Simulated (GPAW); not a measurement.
Records of electronic-structure calculations.

### Quasiparticle gap of Na3P (P6_3/mmc) in GPAW

The structure is hexagonal, space group P6_3/mmc (No. 194). Conventional cell: a = 4.980 Å, b = 4.980 Å, c = 8.797 Å, α = 90.00°, β = 90.00°, γ = 120.00°. Nearest to Na lie 3 P at 2.88 Å and 6 Na at 3.23 Å. Nearest to Na lie 4 P at 2.93 to 3.23 Å and 7 Na at 2.94 to 3.23 Å. Nearest to P lie 11 Na at 2.88 to 3.23 Å. Farther neighbours are not listed.

```yaml
method: DFT, LDA, plane waves, PAW (and 1 further level or step)
program: GPAW 26.7.0
settings_of_one_run: cutoff 450 eV, GPAW PAW setups 1.2.1 data release, 3×3×1 k-mesh, nbands 645
notes: The cell and positions come from the Crystallography Open Database and are kept as given unless a step says otherwise. Bands and cutoff are finite, so the gap is not at the basis limit. The miss can reach some tenths of an eV and take either sign; the mesh is an error of its own. The 3×3×1 mesh is coarse for this cell, which bears on the long-range parts of exchange and screening. Mesh or cutoff lie under what a gap needs, so these runs test behaviour and cost; their gaps are not to be quoted.
lda_gap: 0.33 eV, direct
g0w0_gap_on_the_mesh: 0.85 eV
gw_settings: 3×3×1 mesh, 295 bands, screening to 78 eV, Godby-Needs plasmon pole
known_limits: not at the basis limit; coarse k mesh
```

G0W0 moves the gap on the mesh from 0.33 eV to 0.85 eV (+0.51 eV), with Z of 0.73 and 0.77 at the edges. Only 1 of the mesh's irreducible points was corrected, so a valley elsewhere could overtake.

Wall times in the study that this comes from, which may hold more runs than are used here (GPAW, LDA, Na3P, 8 atoms, cutoff 450 eV), on shared hosts:

| run | k-mesh | bands | screening cutoff | frequencies | hardware | wall time |
| --- | --- | --- | --- | --- | --- | --- |
| SCF | 6×6×4 | – | – | – | 4 MPI ranks of Arm Neoverse V1 | 20 s |
| bands | – | – | – | – | 4 MPI ranks of Arm Neoverse V1 | 34 s |
| states at fixed density | 3×3×1 | 645 | – | – | 3 MPI ranks of Arm Neoverse V1 | 68 s |
| G0W0 | 3×3×1 | 295 | 78 eV | plasmon pole | 4 MPI ranks of Arm Neoverse V1 | 32 s |

Each time is that of one step. Some steps read the files of earlier runs, which need not all be listed here.

[Paths, hosts, dates, memory and timing lines, banners, echoed tables and standing remarks are left out of the program output.]

[Logs are printed without paths, hosts, clocks, repeated set-up lines and the standing remarks that a program may print on its own settings, such as how far it seeks lower states.]

[Runs of the session that timed out or met a known fault of the program may be left out.]

[Hosts, paths, dates, database ids (printed as entryN), source tags and the programs' standing remarks are cut or masked in the printed files.]
